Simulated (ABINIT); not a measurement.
# Excitons of CdTe (F-43m) on ever denser meshes

Aim: the absorption spectrum of CdTe (F-43m) with electron-hole interaction, and what each part of the kernel does.

Program: ABINIT 10.8.3. Level of theory: PBE and many-body steps on it, plane waves. Results are calculated unless marked as measured.

## (1) The starting structure

The structure is cubic, space group F-43m (No. 216). The conventional cell has a = 6.480 Å, b = 6.480 Å, c = 6.480 Å, α = 90.00°, β = 90.00°, γ = 90.00°. Nearest to Cd lie 4 Te at 2.81 Å. Nearest to Te lie 4 Cd at 2.81 Å. Farther neighbours and most contacts between anions are not listed.

The cell and positions come from the Crystallography Open Database and are kept as given unless a step says otherwise. Spin-orbit coupling is left out unless a step names it.

## (2) Empty states on the mesh, 4×4×4 mesh, 192 bands

This step: ABINIT 10.8.3; DFT, PBE, plane waves, norm-conserving pseudopotentials.

The sums over transitions need many empty states on a uniform mesh; this step solves for them.

Contents of run.abi:

```
acell 3*1.0 Angstrom
rprim 
  0.000000000000 3.240000000000 3.240000000000
  3.240000000000 0.000000000000 3.240000000000
  3.240000000000 3.240000000000 0.000000000000
ntypat 2
znucl 48 52
natom 2
typat 1 2
xred 
  0.000000000000 0.000000000000 0.000000000000
  0.250000000000 0.250000000000 0.250000000000
pp_dirpath "pseudos"
pseudos "Cd.upf, Te.upf"
ecut 47
ngkpt 4 4 4
nshiftk 1
shiftk 0 0 0
kptopt 1
chksymbreak 0
iscf -2
irdden 1
istwfk *1
nband 192
nbdbuf 16
tolwfr 1e-09
nstep 60
prtvol 0
indata_prefix "in"
outdata_prefix "out"
tmpdata_prefix "tmp"
```

Started as:

```sh
$ OMP_NUM_THREADS=1 mpirun -n 4 abinit run.abi > log
```

Numbers of over 12 decimals in the logs are rounded to 6 here.

What it wrote:

```text
.Version 10.8.3 of ABINIT. v10.8.2 released Aug 2026.

 Symmetries : space group F-4 3 m (#216); Bravais cF (face-center cubic)
[... echo of the input left out ...]
== DATASET  1 ==================================================================
-   mpi_nproc: 4, omp_nthreads: 1 (-1 if OMP is not activated)

--- !DatasetInfo
iteration_state: {dtset: 1, }
dimensions: {natom: 2, nkpt: 8, mband: 192, nsppol: 1, nspinor: 1, nspden: 1, mpw: 7120, }
cutoff_energies: {ecut:  47.0, pawecutdg:  -1.0, }
[...]
3.54034    3.55741    3.55741    3.55741    3.57000    3.57215    3.57215    3.57215
   3.63101    3.63104    3.64393    3.64401    3.64428    3.64899    3.64905    3.64921
 prteigrs : prtvol=0 or 1, do not print more k-points.

== END DATASET(S) ==============================================================
================================================================================

 -outvars: echo values of variables after computation  --------
            nband         192
             nkpt           8
          spgroup         216
 [... the other variables as echoed above ...]

 Calculation completed.
```

Elapsed: 2.2 min, on 4 MPI ranks of Arm Neoverse V1, shared host; peak memory 0.53 GiB.

This step gave:

```
gap                                                           : 0.7704 eV
k of the valence top                                          : 0, 0, 0
k of the conduction bottom                                    : 0, 0, 0
least direct gap                                              : 0.7704 eV
k points computed                                             : 8
lowest point of the top converged band, above the valence top : 90.9013 eV
```

On this mesh the gap is 0.770 eV.

The density comes from a self-consistent run that is not shown.

## (3) Screening, 4×4×4 mesh, 176 bands, screening to 163.3 eV

The RPA dielectric matrix is built and inverted for each q.

This step: RPA screening on PBE, plane waves, norm-conserving pseudopotentials.

run.abi: that of step 2 with these lines changed.

```diff
@@ -20,10 +20,11 @@
 chksymbreak 0
-iscf -2
-irdden 1
 istwfk *1
-nband 192
-nbdbuf 16
-tolwfr 1e-09
-nstep 60
-prtvol 0
+occopt 1
+irdwfk 1
+optdriver 3
+nband 176
+ecuteps 6
+inclvkb 2
+awtr 1
+symchi 1
 indata_prefix "in"
```

What it wrote:

```text
.Version 10.8.3 of ABINIT. v10.8.2 released Aug 2026.

 Symmetries : space group F-4 3 m (#216); Bravais cF (face-center cubic)
[... echo of the input left out ...]
== DATASET  1 ==================================================================
-   mpi_nproc: 4, omp_nthreads: 1 (-1 if OMP is not activated)

--- !DatasetInfo
iteration_state: {dtset: 1, }
dimensions: {natom: 2, nkpt: 8, mband: 176, nsppol: 1, nspinor: 1, nspden: 1, mpw: 7120, }
cutoff_energies: {ecut:  47.0, pawecutdg:  -1.0, }
[...]
--------------------------------------------------------------------------------
[... chi0 elements left out ...]
 For q-point:  0.000010 0.000020 0.000030
  dielectric constant =  25.8179
  dielectric constant without local fields =  27.0552

  Average fulfillment of the sum rule on Im[epsilon] for q-point    1 :     67.60  [%]
[... wings left out ...]
  q-point number  2        q = ( 0.250000, 0.000000, 0.000000) [r.l.u.]
--------------------------------------------------------------------------------
[... chi0 elements left out ...]
  Average fulfillment of the sum rule on Im[epsilon] for q-point    2 :     77.30  [%]

 [... 6 further q-points ...]
```

The job ended after 3.8 min (4 MPI ranks; peak memory 2.6 GiB).

Numbers from this step:

```
ε∞ with local fields, on this mesh, along the program's q direction : 25.82
the same without local fields                                       : 27.06
plasma frequency                                                    : 29.86 eV
plane waves in the screening matrix                                 : 331
```

Local fields lower ε∞ by 5 %.

## (4) Self-energy, 4×4×4 mesh, 176 bands, screening to 163.3 eV

The self-energy is evaluated for the states that the input lists, and the levels follow from it, in one-shot runs by the linearised quasiparticle equation.

This step: G0W0 on PBE, plane waves, norm-conserving pseudopotentials.

run.abi: that of step 3 with these lines changed.

```diff
@@ -23,8 +23,15 @@
 irdwfk 1
-optdriver 3
+optdriver 4
 nband 176
+gwcalctyp 0
+ecutsigx 47
+symsigma 1
+nkptgw 1
+kptgw 
+  0.0000000000 0.0000000000 0.0000000000
+bdgw 
+  20 26
 ecuteps 6
-inclvkb 2
-awtr 1
-symchi 1
+irdscr 1
+ppmodel 1
 indata_prefix "in"
```

What it wrote:

```text
.Version 10.8.3 of ABINIT. v10.8.2 released Aug 2026.

 Symmetries : space group F-4 3 m (#216); Bravais cF (face-center cubic)
[... echo of the input left out ...]
== DATASET  1 ==================================================================
-   mpi_nproc: 4, omp_nthreads: 1 (-1 if OMP is not activated)

--- !DatasetInfo
iteration_state: {dtset: 1, }
dimensions: {natom: 2, nkpt: 8, mband: 176, nsppol: 1, nspinor: 1, nspden: 1, mpw: 7120, }
cutoff_energies: {ecut:  47.0, pawecutdg:  -1.0, }
[...]
24  10.016 -10.133  -5.910  -4.109   0.810  -0.234 -10.041   0.092  10.108
       25  10.016 -10.133  -5.910  -4.109   0.810  -0.234 -10.041   0.092  10.108
       26  10.016 -10.133  -5.910  -4.109   0.810  -0.234 -10.041   0.092  10.108

== END DATASET(S) ==============================================================
================================================================================

 -outvars: echo values of variables after computation  --------
           etotal      0.0000000000E+00
            nband         176
             nkpt           8
          spgroup         216
 [... the other variables as echoed above ...]

 Calculation completed.
```

Wall time 19 s (4 MPI ranks); peak memory 2.2 GiB.

Numbers from this step:

| Item | Value |
| --- | --- |
| G0W0 gap on the points computed | 1.538 eV |
| starting gap on the mesh | 0.7704 eV |
| k of the valence top | 0, 0, 0 |
| k of the conduction bottom | 0, 0, 0 |
| least direct G0W0 gap on the computed points | 1.538 eV |

The gap on the mesh goes from 0.77 eV to 1.54 eV, a correction of +0.77 eV.

The gap opens by 0.768 eV; the next steps shift the empty bands rigidly by 0.768 eV.

## (5) Excitons

Light makes an electron and a hole together. The Bethe-Salpeter equation adds their screened attraction and their exchange, in a window of bands around the gap.

This step: Bethe-Salpeter equation on PBE with a scissors shift, plane waves, norm-conserving pseudopotentials.

run.abi: that of step 4 with these lines changed.

```diff
@@ -23,15 +23,17 @@
 irdwfk 1
-optdriver 4
-nband 176
-gwcalctyp 0
-ecutsigx 47
-symsigma 1
-nkptgw 1
-kptgw 
-  0.0000000000 0.0000000000 0.0000000000
-bdgw 
-  20 26
-ecuteps 6
+optdriver 99
+bs_calctype 1
+mbpt_sciss 0.768 eV
+bs_loband 20
+nband 24
+bs_exchange_term 1
+bs_coulomb_term 11
+bs_coupling 0
+bs_algorithm 1
+bs_freq_mesh 0 5 0.05 eV
+zcut 0.1 eV
+ecuteps 3
+ecutwfn 23.5
+inclvkb 2
 irdscr 1
-ppmodel 1
 indata_prefix "in"
```

What it wrote:

```text
.Version 10.8.3 of ABINIT. v10.8.2 released Aug 2026.

 Symmetries : space group F-4 3 m (#216); Bravais cF (face-center cubic)
[... echo of the input left out ...]
== DATASET  1 ==================================================================
-   mpi_nproc: 4, omp_nthreads: 1 (-1 if OMP is not activated)

--- !DatasetInfo
iteration_state: {dtset: 1, }
dimensions: {natom: 2, nkpt: 8, mband: 24, nsppol: 1, nspinor: 1, nspden: 1, mpw: 2525, }
cutoff_energies: {ecut:  23.5, pawecutdg:  -1.0, }
electrons: {nelect:   4.40000000E+01, charge:   0.00000000E+00, occopt:   1.00000000E+00, tsmear:   1.00000000E-02, }

 Exciton: Calculation of dielectric properties by solving the Bethe-Salpeter equation
 in frequency domain and reciprocal space on a transitions basis set.
 Based on a program developed by L. Reining, V. Olevano, F. Sottile,
 S. Albrecht, and G. Onida. Incorporated in ABINIT by M. Giantomassi.

.Using double precision arithmetic ; gwpc =  8

[... cell and pseudopotentials left out ...]
--------------------------------------------------------------------------------

 ==== K-mesh for the wavefunctions ====
 Number of points in the irreducible wedge :     8
[... list of points left out ...]
 Together with 24 symmetry operations and time-reversal symmetry
 yields    64 points in the full Brillouin Zone.

 ==== Q-mesh for the screening function ====
 Number of points in the irreducible wedge :     8
[... list of points left out ...]
 Together with 24 symmetry operations and time-reversal symmetry
 yields    64 points in the full Brillouin Zone.

 vcoul_init : cutoff-mode = AUXILIARY_FUNCTION
 q-points for optical limit:   1
     1)      0.000010    0.000020    0.000030
 setmesh: FFT mesh size selected  =    25x   25x   25
          total number of points  =        15625

 ==== Fundamental parameters for the solution of the Bethe-Salpeter equation: ====
 Algorithm: Direct diagonalization.
 Dimension of the v, W matrices,  npweps  = 113
 Cutoff for the wavefunctions,    npwwfn  = 2445
 Number of k-points in the IBZ,   nkibz   = 8
 Highest empty band included,     nband   = 24
 === Spin UP ===
 Number of resonant transitions          384
 Lowest occupied state                   20
 Highest occupied state                  22
 Lowest unoccupied state                 23
 Highest unoccupied state                24
 Minimum frequency [eV]           Emin    =   0.00
 Maximum frequency [eV]           Emax    =   5.00
 Frequency step [eV]              dE      =   0.05
 Lorentzian broadening [eV]       eta     =   0.10
 RPA L0 with KS energies and KS wavefunctions
 Scissors operator energy [eV] =          0.77
 Local fields effects (v term) included
 Excitonic effects (W term) included
 Full W_GG' included
 W is read from an external SCR file
 Resonant-only calculation (Hermitian case)

 Calculating epsilon_Macro(q-->0,w), along the following directions:
 q = (  1.125209  0.000000  0.000000) [r.l.u.]
 q = (  0.000000  1.125209  0.000000) [r.l.u.]
 q = (  0.000000  0.000000  1.125209) [r.l.u.]
 q = (  0.000000  0.974460  0.974460) [r.l.u.]
 q = (  0.974460  0.000000  0.974460) [r.l.u.]
 q = (  0.974460  0.974460  0.000000) [r.l.u.]
 Number of electrons calculated from density =   43.9149; Expected =   44.0000
 average of density, n =  0.095664
 r_s =    1.3564
 omega_plasma =   29.8353 [eV]

. Writing resonant excitonic Hamiltonian on file out_BSR; file size=   0.00 [Gb].
 Direct diagonalization of the resonant excitonic Hamiltonian, Matrix size= 384
. Using LAPACK sequential version.
 Excitonic eigenvalues in eV up to n=   32
   1.44514   1.44608   1.44638   3.01111   3.02061   3.02071   3.07672   3.08152
   3.08169   3.10120   3.10128   3.11623   3.11647   3.11653   3.11846   3.11847
   3.12004   3.12021   3.12031   3.27723   3.27738   3.28948   3.29060   3.29077
   3.29191   3.29352   3.29359   4.58700   4.59407   4.59632   4.61083   4.61225

 First excitonic eigenvalue=    1.45 [eV]
 Last  excitonic eigenvalue=   10.33 [eV]

 GW  direct gap       1.54  0.00 [eV]
 EXC direct gap       1.45  0.00 [eV]
 EXC binding energy   0.09  0.00 [eV]

 Excitonic eigenvalues up to the GW energy gap [eV]
  1 (  1.45  0.00)
  2 (  1.45  0.00)
  3 (  1.45  0.00)

 Macroscopic dielectric function:
 omega [eV] <KS_RPA_nlf>  <GW_RPA_nlf>  <BSE>
   0.0000  25.3441   0.0000  15.8978   0.0000  17.5915   0.0000
   0.0500  25.4079   0.2741  15.9072   0.0383  17.6042   0.0515
   0.1000  25.6021   0.5612  15.9356   0.0771  17.6422   0.1037
   0.1500  25.9350   0.8760  15.9833   0.1168  17.7062   0.1573
   0.2000  26.4213   1.2367  16.0508   0.1578  17.7970   0.2129
   0.2500  27.0839   1.6679  16.1389   0.2008  17.9157   0.2715
   0.3000  27.9557   2.2049  16.2487   0.2462  18.0639   0.3340
   0.3500  29.0840   2.9022  16.3814   0.2947  18.2438   0.4015
   0.4000  30.5346   3.8469  16.5387   0.3472  18.4580   0.4752
   0.4500  32.3980   5.1876  16.7228   0.4045  18.7097   0.5567

 Writing KS-RPA macroscopic dielectric function without local fields to file: out_RPA_NLF_MDF
 Writing GW-RPA macroscopic dielectric function without local fields to file: out_GW_NLF_MDF
 Writing EXC Macroscopic dielectric function to file: out_EXC_MDF

== END DATASET(S) ==============================================================
================================================================================

 -outvars: echo values of variables after computation  --------
           etotal      0.0000000000E+00
            nband          24
             nkpt           8
          spgroup         216
 [... the other variables as echoed above ...]

 Calculation completed.
```

Run time: 7 s. Hardware: 4 MPI ranks; peak memory 0.46 GiB; 28 s of CPU time.

Numbers from this step:

```
direct gap of the transition levels                            : 1.538 eV
transitions in the window                                      : 384
first strong exciton (over a fiftieth of the strongest listed) : 1.445 eV
lowest state                                                   : 1.445 eV
binding of the lowest state below the direct gap               : 0.09286 eV
Coulomb term of one mesh cell                                  : 0.09701 eV
```

The binding is 0.96 times the screened Coulomb term of one mesh cell (0.10 eV), so it is not shown settled.

The lowest state lies at 1.445 eV, 0.093 eV under the direct gap.

Lines within 3 meV are set at the lowest of them, and the highest group, which the list may cut short, is left out. Exciton lines, with heights relative to the strongest:

| position (eV) | lines merged | oscillator strength, relative |
| --- | --- | --- |
| 1.445 | 3 | 100 |
| 3.011 | 1 | 25 |
| 3.021 | 2 | 45 |
| 3.077 | 1 | 0.0 |
| 3.082 | 2 | 0.2 |
| 3.101 | 2 | 0.1 |

Mean over the three Cartesian directions of q; broadening 0.1 eV; transition window only. Limits: finite bands, cutoff and mesh; no spin-orbit coupling; exciton not shown settled in the k mesh. Table of ε₂ by photon energy; read off at these points:

| photon energy (eV) | BSE | no electron-hole interaction | Kohn-Sham, no shift |
| --- | --- | --- | --- |
| 0.00 | 0 | 0 | 0 |
| 0.15 | 0.157 | 0.117 | 0.876 |
| 0.25 | 0.272 | 0.201 | 1.67 |
| 0.40 | 0.476 | 0.347 | 3.85 |
| 0.55 | 0.752 | 0.539 | 10.4 |
| 0.70 | 1.17 | 0.815 | 41.4 |
| 0.80 | 1.61 | 1.08 | 57 |
| 0.95 | 2.75 | 1.74 | 14.7 |
| 1.10 | 5.48 | 3.10 | 5.35 |
| 1.20 | 10.1 | 5.04 | 3.38 |
| 1.35 | 36.9 | 13.7 | 2.12 |
| 1.45 | 70.6 | 35.0 | 1.75 |
| 1.50 | 54.7 | 54.3 | 1.64 |
| 1.60 | 21.1 | 45.2 | 1.55 |
| 1.75 | 7.18 | 11.6 | 1.65 |
| 1.90 | 3.67 | 4.70 | 2.14 |
| 2.05 | 2.45 | 2.67 | 3.46 |
| 2.15 | 2.11 | 2.09 | 5.61 |
| 2.30 | 2.00 | 1.70 | 17.0 |
| 2.45 | 2.33 | 1.65 | 39.6 |
| 2.55 | 2.94 | 1.80 | 28.5 |
| 2.70 | 5.22 | 2.40 | 13.1 |
| 2.85 | 13.9 | 4.04 | 4.73 |
| 2.95 | 35.1 | 6.86 | 3.10 |
| 3.00 | 49.2 | 9.67 | 2.64 |
| 3.10 | 31.9 | 23.0 | 2.10 |
| 3.25 | 15.2 | 34.6 | 1.80 |
| 3.40 | 6.91 | 22.8 | 1.89 |
| 3.50 | 3.89 | 10.1 | 2.20 |
| 3.65 | 2.32 | 4.09 | 3.43 |
| 3.80 | 1.79 | 2.46 | 7.93 |
| 3.90 | 1.69 | 2.03 | 18.1 |
| 4.05 | 1.83 | 1.81 | 20.3 |
| 4.20 | 2.47 | 1.99 | 15.7 |
| 4.30 | 3.54 | 2.39 | 30.5 |
| 4.45 | 8.80 | 3.96 | 28.8 |
| 4.60 | 26.0 | 10.2 | 12.7 |
| 4.75 | 15.6 | 24.4 | 5.27 |
| 4.85 | 13.3 | 17.5 | 3.27 |
| 5.00 | 26.4 | 18.5 | 2.38 |

(Continued in part 2 of 3.)

[Paths, hosts, dates, memory and timing lines, banners, echoed tables and standing remarks are left out of the program output.]

[Logs are printed without paths, hosts, clocks, repeated set-up lines and the standing remarks that a program may print on its own settings, such as how far it seeks lower states.]

[Runs of the session that timed out or met a known fault of the program may be left out.]

[Hosts, paths, dates, database ids (printed as entryN), source tags and the programs' standing remarks are cut or masked in the printed files.]

[G0W0 gaps are taken among the corrected bands and points alone; a level outside them can change the order at an edge.]

[Where the unnamed code stands beside ABINIT at settings called matched, ABINIT's density can come from a denser mesh and the files from another edition; pairs whose starting gaps differed by over 0.03 eV were left out, so agreement reads better than it is.]
